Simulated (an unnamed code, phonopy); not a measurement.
# How Be2C (Fm-3m) expands on warming

Aim: the lattice, expansion, heat capacity and bulk modulus of Be2C as it warms.

What experiment has found for this phase:
- heat capacity C_P per formula unit 43.3 J/mol/K near room temperature (given in “High-Throughput Prediction of Finite-Temperature Properties using the Quasi-Harmonic Approximation”, 2016, arXiv:1603.06924)

Method: DFT RPBE, scalar-relativistic, plane waves, PAW, in the unnamed code.

Report form: the programs' logs are mostly left out.

The database entry behind the starting cell differs from later determinations by our own check (0.1 to 0.3 % short, probably kX units), so it need not match the best structure at ambient conditions.

## Step 1: Set-up

It takes space group Fm-3m (No. 225, cubic). Conventional cell: a = 4.330 Å, b = 4.330 Å, c = 4.330 Å, α = 90.00°, β = 90.00°, γ = 90.00°. Be has 4 C at 1.87 Å nearest. C has 8 Be at 1.87 Å nearest. Farther neighbours are not listed.

## Step 2: A first coarse run

A cheap single point shows whether the cell is a metal or an insulator and how far it is from rest; that sets the k-mesh and the occupations of what follows.

input.yaml reads:

```yaml
crystal:
  lattice:
    - [0.0, 2.165, 2.165]
    - [2.165, 0.0, 2.165]
    - [2.165, 2.165, 0.0]
  atoms:
    - { symbol: Be, position: [0.25, 0.25, 0.25] }
    - { symbol: Be, position: [0.75, 0.75, 0.75] }
    - { symbol: C, position: [0.0, 0.0, 0.0] }
kpoints:
  mp_grid: { grid: [8, 8, 8] }
hamiltonian:
  xc: rpbe
scf:
  occupations: { method: gaussian, width: 0.1 }
output:
  forces: true
  stress: true
  eigenvalues: true
```

On the command line:

```bash
dft run input.yaml --threads 4 --pin off --max-ram 8192MiB --backend cpu --events-out ev --progress --plain --runs-dir out
```

It took 1.3 s on 4 threads of Intel Xeon Platinum 8488C (Sapphire Rapids), shared host; peak memory 0.32 GiB.

This step gave:

| Quantity | Value |
| --- | --- |
| pressure | 3.981 GPa |
| gap on the k-mesh | 1.159 eV |
| volume per atom | 6.765 Å³ |

The start is under 4.0 GPa at this level and looks like an insulator or semiconductor on this mesh.

## Step 3: Relaxation

The vibrations must be taken about the equilibrium of this functional, not about the starting cell, so the structure is relaxed.

input.yaml, the sections that differ from step 2:

```yaml
kpoints:
  mp_grid: { grid: [12, 12, 12] }
scf:
  occupations: { method: gaussian, width: 0.02 }
output:
  forces: true
  stress: true
  eigenvalues: true
  write_density: true
  write_potential: true
  elf: true
  volumetric_format: npy
relax:
  adjacent_minimum: "off"
  f_tol: 0.005
  max_steps: 80
  cell: { stress_tol: 0.05 }
# crystal, hamiltonian: as in step 2
```

It took 1.6 s on 4 threads; peak memory 0.35 GiB.

Relaxation path:

```tsv
step	energy less that of the first step (eV)	largest force component (eV/Å)	pressure (GPa)	volume (Å³)
1	0.0000	0.0000	3.99	20.30
2	-0.0032	0.0000	2.14	20.48
3	-0.0043	0.0000	0.05	20.69
4*	-0.0050	0.0000	0.10	20.69
5	-0.0050	0.0000	0.00	20.70
6*	-0.0050	0.0000	0.00	20.70
```

Relaxation steps marked * repeat the geometry before them on a plane-wave basis chosen anew for their cell, so energy and pressure can jump there.

The run keeps the 48 symmetry operations that it works with, so distortions that break them were not tested.

```tsv
conventional cell, symmetrised	before	after	change
a (Å)	4.330	4.359	+0.7 %
b (Å)	4.330	4.359	+0.7 %
c (Å)	4.330	4.359	+0.7 %
volume (Å³/atom)	6.77	6.90	+2.0 %
```

The relaxed structure:

```xyz
3
Lattice="0.0000 2.1794 2.1794 2.1794 0.0000 2.1794 2.1794 2.1794 0.0000" Properties=species:S:1:pos:R:3 pbc="T T T"
Be    1.0897    1.0897    1.0897
Be    3.2690    3.2690    3.2690
C     0.0000    0.0000    0.0000
```

Numbers from this step:

```
pressure          : 0.002259 GPa
gap on the k-mesh : 1.151 eV
volume per atom   : 6.901 Å³
```

Valence density in the ac plane of a cell with a along [110], b along [-110] and c along [001] of the cube at fractional y = 0.000, with atoms of Be and C within 0.2 Å of it. It is the smooth field of the valence electrons, not physical close to the nuclei.

Values in e/Å³, 7 rows by 16 columns, each cell a mean:
```
1.5 1.1 0.6 0.3 0.3 0.4 0.9 1.4 1.5 1.1 0.6 0.3 0.3 0.4 0.9 1.4
0.5 0.4 0.3 0.2 0.1 0.3 0.4 0.4 0.5 0.4 0.3 0.2 0.1 0.3 0.4 0.4
0.1 0.1 0.2 0.2 0.2 0.2 0.2 0.1 0.1 0.1 0.2 0.2 0.2 0.2 0.2 0.1
0.1 0.1 0.2 0.2 0.3 0.2 0.1 0.1 0.1 0.1 0.2 0.2 0.3 0.2 0.1 0.1
0.2 0.2 0.2 0.2 0.2 0.2 0.2 0.2 0.2 0.2 0.2 0.2 0.2 0.2 0.2 0.2
0.7 0.5 0.4 0.2 0.2 0.3 0.5 0.6 0.7 0.5 0.4 0.2 0.2 0.3 0.5 0.6
1.6 1.3 0.6 0.3 0.3 0.5 1.0 1.6 1.6 1.3 0.6 0.3 0.3 0.5 1.0 1.6
```
Columns run along a (6.2 Å), rows up along c (4.4 Å), edges of the conventional cell, whose origin can differ from the input's. Atoms in or near the plane, at fractional coordinates: Be at (0.25, 0.25), Be at (0.75, 0.25), Be at (0.25, 0.75), Be at (0.75, 0.75), C at (0.00, 0.00), C at (0.50, 0.00).

ELF in the ac plane of a cell with a along [110], b along [-110] and c along [001] of the cube at fractional y = 0.000, with atoms of Be and C within 0.2 Å of it. It is the smooth field of the valence electrons, not physical close to the nuclei.

Ten even steps from '0' (0.00) to '9' (0.80), each cell a mean:
```
48974797469955995
99941599899722799
88510168887300378
43200024443100134
11122211111222211
00234320001344310
01233321001233210
22111112222111122
65300035665100156
99720279998500599
79963699789834898
17975797149956994
```
Columns run along a (6.2 Å), rows up along c (4.4 Å), edges of the conventional cell, whose origin can differ from the input's. Atoms in or near the plane, at fractional coordinates: Be at (0.25, 0.25), Be at (0.75, 0.25), Be at (0.25, 0.75), Be at (0.75, 0.75), C at (0.00, 0.00), C at (0.50, 0.00).

Electrostatic potential energy in the ac plane of a cell with a along [110], b along [-110] and c along [001] of the cube at fractional y = 0.000, with atoms of Be and C within 0.2 Å of it. With pseudopotentials it is smooth inside the atoms' cores, unlike the true potential.

Ten even steps from '_' (-47 eV) to '@' (11 eV), each cell a mean:
```
__==%%%%%%%%%%==__..##@@%%%%@@##..
**%%%%**==**%%%%**##%%##==++##%%##
@@@@##--__--##@@@@@@%%++....++%%@@
@@@@%%==::==%%@@@@@@@@**::::**@@@@
@@@@@@##**##@@@@@@@@@@%%****%%@@@@
@@@@@@@@@@@@@@@@@@@@@@@@@@@@@@@@@@
@@@@@@%%%%%%@@@@@@@@@@@@%%%%@@@@@@
@@@@%%**==**%%@@@@@@@@##==++##@@@@
@@@@##--__--##@@@@@@%%++....++@@@@
%%@@%%==::==%%@@%%%%%%**::::**%%%%
--**%%##**##%%**--==%%%%****%%%%==
__--%%@@@@@@%%::____**@@@@@@@@**__
```
Columns run along a (6.2 Å; values clipped at the 3rd and 97th percentile), rows up along c (4.4 Å), edges of the conventional cell, whose origin can differ from the input's. Atoms in or near the plane, at fractional coordinates: Be at (0.25, 0.25), Be at (0.75, 0.25), Be at (0.25, 0.75), Be at (0.75, 0.75), C at (0.00, 0.00), C at (0.50, 0.00).

The relaxation ends with a pressure of 0.00 GPa.

## Step 4: Tight relaxation

The relaxation is repeated with tighter thresholds on force and stress, since phonons are sensitive to what is left; a change of mesh or smearing in the input moves the cell too.

input.yaml reads:

```yaml
crystal:
  lattice:
    - [0.0, 2.1793649655, 2.1793649655]
    - [2.1793649655, 0.0, 2.1793649655]
    - [2.1793649655, 2.1793649655, 0.0]
  atoms:
    - { symbol: Be, position: [0.25, 0.25, 0.25] }
    - { symbol: Be, position: [0.75, 0.75, 0.75] }
    - { symbol: C, position: [0.0, 0.0, 0.0] }
kpoints:
  mp_grid: { grid: [12, 12, 12] }
hamiltonian:
  xc: rpbe
scf:
  occupations: { method: fixed }
output:
  forces: true
  stress: true
  eigenvalues: true
relax:
  adjacent_minimum: "off"
  f_tol: 0.001
  max_steps: 60
  cell: { stress_tol: 0.01 }
```

Elapsed: 0.63 s, on 4 threads; peak memory 0.35 GiB; 1.8 s of CPU time.

Little changed from the start: no atom moved by 0.005 Å and no cell edge by 0.1 %.

This step gave:

```
pressure : 0.002289 GPa
```

The residual pressure is 0.0023 GPa, small enough for phonons.

## Step 5: Phonons on strained cells, q-mesh 2×2×2

Thermal expansion follows from how the free energy of the vibrations (and of the electrons in a metal) changes with strain, so the program makes strained cells, their phonons and a fit in one run.

input.yaml, the sections that differ from step 4:

```yaml
output:
  eigenvalues: true
phonons:
  method: dfpt
  qmesh: [2, 2, 2]
  temperatures: { t_max: 1200.0, t_step: 50 }
  thermal_expansion: {}
# crystal, kpoints, hamiltonian, scf: as in step 4
# relax: removed
```

The job ended after 77 s (4 threads; peak memory 0.7 GiB; 4.2 min of CPU time).

This step gave:

- pressure: -0.002770 GPa
- volume expansion coefficient at 298 K: 23.33 1e-6/K
- C_P at 298 K: 13.63 J/mol-atom/K
- entropy at 298 K: 7.171 J/mol-atom/K
- isothermal bulk modulus at 298 K: 184.0 GPa
- Grüneisen parameter at 298 K: 1.347
- volume at 298 K: 7.038 Å³/atom
- principal linear expansion coefficients at 298 K: 7.776, 7.776, 7.776 1e-6/K

Strained cells of the study; zero-point energy where phonons were solved; the pressures are stresses at a fixed cutoff and can carry an offset from the finite basis. Expansion cells, by row:

```tsv
cell	|a| (Å)	|b| (Å)	|c| (Å)	V (Å³/atom)	E - E_lowest (meV/atom)	pressure, compression positive (GPa)	gap (eV)	zero-point energy (meV/atom)
1	3.082	3.082	3.082	6.901	0	-0.013	1.151	-
2	3.107	3.107	3.107	7.068	2.365	-4.466	1.142	-
3	3.058	3.058	3.058	6.738	2.417	4.829	1.161	-
4	3.082	3.082	3.082	6.902	0	-0.038	1.151	111.7
5	3.098	3.098	3.098	7.006	0.947	-2.868	1.145	109.5
6	3.12	3.12	3.12	7.159	5.555	-6.708	1.136	106.5
7	3.139	3.139	3.139	7.292	12.35	-9.726	1.129	103.9
8	3.158	3.158	3.158	7.426	21.73	-12.55	1.121	101.4
9	3.052	3.052	3.052	6.698	3.767	6.085	1.163	-
10	3.067	3.067	3.067	6.799	0.926	2.945	1.157	-
11	3.184	3.184	3.184	7.606	37.73	-15.94	1.11	-
```

Quasi-harmonic; a, b, c are the run's own cell vectors. Expansion, by row:

```tsv
T (K)	a (Å)	b (Å)	c (Å)	alpha (deg)	beta (deg)	gamma (deg)	cell volume (Å³/cell)	alpha_a (1e-6/K)	alpha_b (1e-6/K)	alpha_c (1e-6/K)	alpha_V (1e-6/K)	C_P (J/mol-atom/K)	C_V (J/mol-atom/K)	S (J/mol-atom/K)	B_T (GPa)	B_S (GPa)	Grueneisen	extrapolation	fit error (1e-6/K)
0	3.1	3.1	3.1	60	60	60	21.06	0	0	0	0	0	0	0	187.2	187.2	-	0	0
50	3.1	3.1	3.1	60	60	60	21.06	0.04	0.04	0.04	0.11	0.082	0.082	0.023	187.2	187.2	1.069	0	0
100	3.1	3.1	3.1	60	60	60	21.06	0.67	0.67	0.67	2.01	1.193	1.192	0.318	187.1	187.2	1.332	0	0
150	3.1	3.1	3.1	60	60	60	21.07	2.32	2.32	2.32	6.95	4.041	4.035	1.294	186.8	187	1.359	0	0
200	3.101	3.101	3.101	60	60	60	21.08	4.35	4.35	4.35	13.05	7.603	7.576	2.942	186.1	186.7	1.356	0	0
250	3.101	3.101	3.101	60	60	60	21.09	6.25	6.25	6.25	18.74	10.94	10.87	5.006	185.1	186.3	1.351	0	0
298.1	3.102	3.102	3.102	60	60	60	21.11	7.78	7.78	7.78	23.33	13.63	13.5	7.171	184	185.8	1.347	0	0.01
300	3.102	3.102	3.102	60	60	60	21.12	7.83	7.83	7.83	23.49	13.72	13.59	7.256	184	185.7	1.347	0	0.01
350	3.104	3.104	3.104	60	60	60	21.14	9.1	9.1	9.1	27.29	15.94	15.74	9.544	182.7	185.1	1.345	0	0.01
400	3.105	3.105	3.105	60	60	60	21.17	10.11	10.11	10.11	30.33	17.69	17.4	11.79	181.4	184.4	1.344	0	0.01
450	3.107	3.107	3.107	60	60	60	21.21	10.93	10.93	10.93	32.79	19.07	18.7	13.96	180	183.6	1.344	0	0.01
500	3.109	3.109	3.109	60	60	60	21.24	11.6	11.6	11.6	34.81	20.17	19.71	16.02	178.6	182.8	1.345	0	0.01
550	3.11	3.11	3.11	60	60	60	21.28	12.17	12.17	12.17	36.5	21.07	20.51	17.99	177.1	181.9	1.346	0	0.01
600	3.112	3.112	3.112	60	60	60	21.32	12.65	12.65	12.65	37.94	21.8	21.15	19.86	175.6	181	1.348	0	0.01
650	3.114	3.114	3.114	60	60	60	21.36	13.07	13.07	13.07	39.21	22.42	21.67	21.63	174.1	180.1	1.351	0	0.01
700	3.116	3.116	3.116	60	60	60	21.4	13.44	13.44	13.44	40.33	22.94	22.1	23.31	172.6	179.1	1.353	0	0.01
750	3.119	3.119	3.119	60	60	60	21.45	13.79	13.79	13.79	41.36	23.39	22.45	24.91	171	178.2	1.356	0	0.01
800	3.121	3.121	3.121	60	60	60	21.49	14.1	14.1	14.1	42.3	23.79	22.74	26.43	169.4	177.2	1.359	0	0.01
850	3.123	3.123	3.123	60	60	60	21.54	14.39	14.39	14.39	43.18	24.14	22.99	27.88	167.8	176.2	1.363	0	0.02
900	3.125	3.125	3.125	60	60	60	21.58	14.67	14.67	14.67	44.02	24.45	23.2	29.27	166.2	175.2	1.366	0	0.02
950	3.128	3.128	3.128	60	60	60	21.63	14.94	14.94	14.94	44.83	24.74	23.38	30.6	164.5	174.1	1.37	0	0.02
1000	3.13	3.13	3.13	60	60	60	21.68	15.2	15.2	15.2	45.61	25.01	23.53	31.88	162.8	173.1	1.374	0	0.02
1050	3.132	3.132	3.132	60	60	60	21.73	15.46	15.46	15.46	46.38	25.25	23.66	33.1	161.2	172	1.378	0	0.02
1100	3.135	3.135	3.135	60	60	60	21.78	15.71	15.71	15.71	47.14	25.49	23.78	34.28	159.5	170.9	1.382	0	0.01
1150	3.137	3.137	3.137	60	60	60	21.83	15.97	15.97	15.97	47.9	25.71	23.89	35.42	157.7	169.8	1.386	0	0.02
1200	3.14	3.14	3.14	60	60	60	21.89	16.22	16.22	16.22	48.66	25.92	23.98	36.52	156	168.7	1.391	0	0.02
```

Table of expansion coefficient by temperature; values in 1e-6/K:

```tsv
temperature (K)	volume	principal 1
0	0	0
50	0.11	0.04
100	2.01	0.67
200	13.1	4.35
250	18.7	6.25
298	23.3	7.78
300	23.5	7.83
350	27.3	9.1
450	32.8	10.9
500	34.8	11.6
550	36.5	12.2
600	37.9	12.7
650	39.2	13.1
700	40.3	13.4
800	42.3	14.1
850	43.2	14.4
900	44.0	14.7
950	44.8	14.9
1000	45.6	15.2
1100	47.1	15.7
1150	47.9	16.0
1200	48.7	16.2
```

At 298 K the volume expansion is 23.3 × 10⁻⁶/K and B_T is 184 GPa. The log warns that this q-mesh is too narrow, so the figure can be far off. The program raised the cutoff to 487.2 eV by itself: with no cutoff typed, the study takes about 1.16 times the default for its relaxations and scales it with the volume for the phonons.

## Step 6: Free-energy fit

This step: DFT RPBE, scalar-relativistic, plane waves, PAW (phonopy 4.10.0).

Numbers from this step:

- volume expansion coefficient at 300 K: 23.33 1e-6/K
- isothermal bulk modulus at 300 K: 184.0 GPa
- C_P at 300 K: 13.67 J/mol-atom/K
- Grüneisen parameter at 300 K: 1.338

Table of energy (each curve on its own zero) by volume; values in meV/atom:

```tsv
volume (Å³/atom)	static	F at 0 K	F at 300 K	F at 1200 K
6.902	0	5.08	5.87	15.5
7.006	0.95	3.9	4.39	10.2
7.159	5.55	5.45	5.46	5.45
7.292	12.3	9.67	9.25	4.16
7.426	21.7	16.5	15.6	5.27
```

Phonopy-qha, vinet fit of F(V) at each temperature. Qha vinet, by row:

```tsv
T (K)	fitted volume (Å³/atom)	alpha_V (1e-6/K)	B_T (GPa)	C_P (J/mol-atom/K)	Grueneisen
100	7.02	2.54	187.1	1.232	1.683
150	7.022	7.14	186.8	3.986	1.397
200	7.025	12.98	186.1	7.512	1.349
250	7.031	18.58	185.1	10.86	1.34
300	7.038	23.33	184	13.67	1.338
350	7.047	27.17	182.8	15.91	1.339
400	7.058	30.24	181.4	17.67	1.34
450	7.069	32.72	180	19.06	1.341
500	7.081	34.75	178.6	20.17	1.343
550	7.093	36.46	177.1	21.07	1.345
600	7.106	37.91	175.6	21.81	1.347
650	7.12	39.18	174.1	22.42	1.35
700	7.134	40.32	172.6	22.95	1.353
750	7.149	41.34	171	23.4	1.356
800	7.164	42.29	169.4	23.79	1.359
850	7.179	43.17	167.8	24.14	1.363
900	7.195	44.02	166.2	24.46	1.366
950	7.211	44.83	164.5	24.75	1.37
1000	7.227	45.61	162.8	25.01	1.374
1050	7.244	46.38	161.2	25.26	1.378
1100	7.261	47.14	159.5	25.49	1.382
1150	7.278	47.9	157.8	25.72	1.387
```

Table of volume expansion coefficient by temperature; values in 1e-6/K:

```tsv
temperature (K)	phonopy-qha, Vinet	unnamed code's own study
100	2.54	2.01
150	7.14	6.95
200	13.0	13.1
250	18.6	18.7
300	23.3	23.5
350	27.2	27.3
400	30.2	30.3
450	32.7	32.8
500	34.8	34.8
550	36.5	36.5
600	37.9	37.9
650	39.2	39.2
700	40.3	40.3
750	41.3	41.4
800	42.3	42.3
850	43.2	43.2
900	44.0	44.0
950	44.8	44.8
1000	45.6	45.6
1050	46.4	46.4
1100	47.1	47.1
1150	47.9	47.9
```

The fit gives a volume expansion of 23.3 × 10⁻⁶/K at 300 K, against 23.3 at 298 K from the study itself, whose static fit uses more cells.

## Step 7: Phonons on strained cells, q-mesh 4×4×4

This step: DFT RPBE, scalar-relativistic, plane waves, PAW (unnamed code).

Edit input.yaml of step 5 so:

```diff
@@ -19,3 +19,3 @@
   method: dfpt
-  qmesh: [2, 2, 2]
+  qmesh: [4, 4, 4]
   temperatures: { t_max: 1200.0, t_step: 50 }
```

Elapsed: 5.1 min, on 4 threads; peak memory 1.2 GiB; 19 min of CPU time.

This step gave:

```yaml
volume_expansion_coefficient_at_298_k: 23.77 1e-6/K
c_p_at_298_k: 13.62 J/mol-atom/K
entropy_at_298_k: 7.168 J/mol-atom/K
isothermal_bulk_modulus_at_298_k: 183.9 GPa
grueneisen_parameter_at_298_k: 1.373
volume_at_298_k: 7.040 Å³/atom
principal_linear_expansion_coefficients_at_298_k: 7.923, 7.923, 7.923 1e-6/K
```

Strained cells of the study; zero-point energy where phonons were solved; the pressures are stresses at a fixed cutoff and can carry an offset from the finite basis. Expansion cells, by row:

```tsv
cell	|a| (Å)	|b| (Å)	|c| (Å)	V (Å³/atom)	E - E_lowest (meV/atom)	pressure, compression positive (GPa)	gap (eV)	zero-point energy (meV/atom)
1	3.082	3.082	3.082	6.901	0	-0.013	1.151	-
2	3.107	3.107	3.107	7.068	2.365	-4.466	1.142	-
3	3.058	3.058	3.058	6.738	2.417	4.829	1.161	-
4	3.082	3.082	3.082	6.902	0	-0.038	1.151	111.8
5	3.098	3.098	3.098	7.006	0.947	-2.868	1.145	109.7
6	3.121	3.121	3.121	7.163	5.697	-6.788	1.136	106.5
7	3.14	3.14	3.14	7.297	12.67	-9.839	1.128	103.9
8	3.159	3.159	3.159	7.433	22.28	-12.69	1.12	101.3
9	3.052	3.052	3.052	6.698	3.767	6.085	1.163	-
10	3.067	3.067	3.067	6.799	0.926	2.945	1.157	-
11	3.185	3.185	3.185	7.613	38.45	-16.07	1.109	-
```

(Continued in part 2 of 2.)

[Logs are printed without paths, hosts, clocks, repeated set-up lines and the standing remarks that a program may print on its own settings, such as how far it seeks lower states.]

[Hosts, paths, dates, database ids (printed as entryN), source tags and the programs' standing remarks are cut or masked in the printed files.]

[A step with changed settings may run another functional than the one named; its input shows which.]
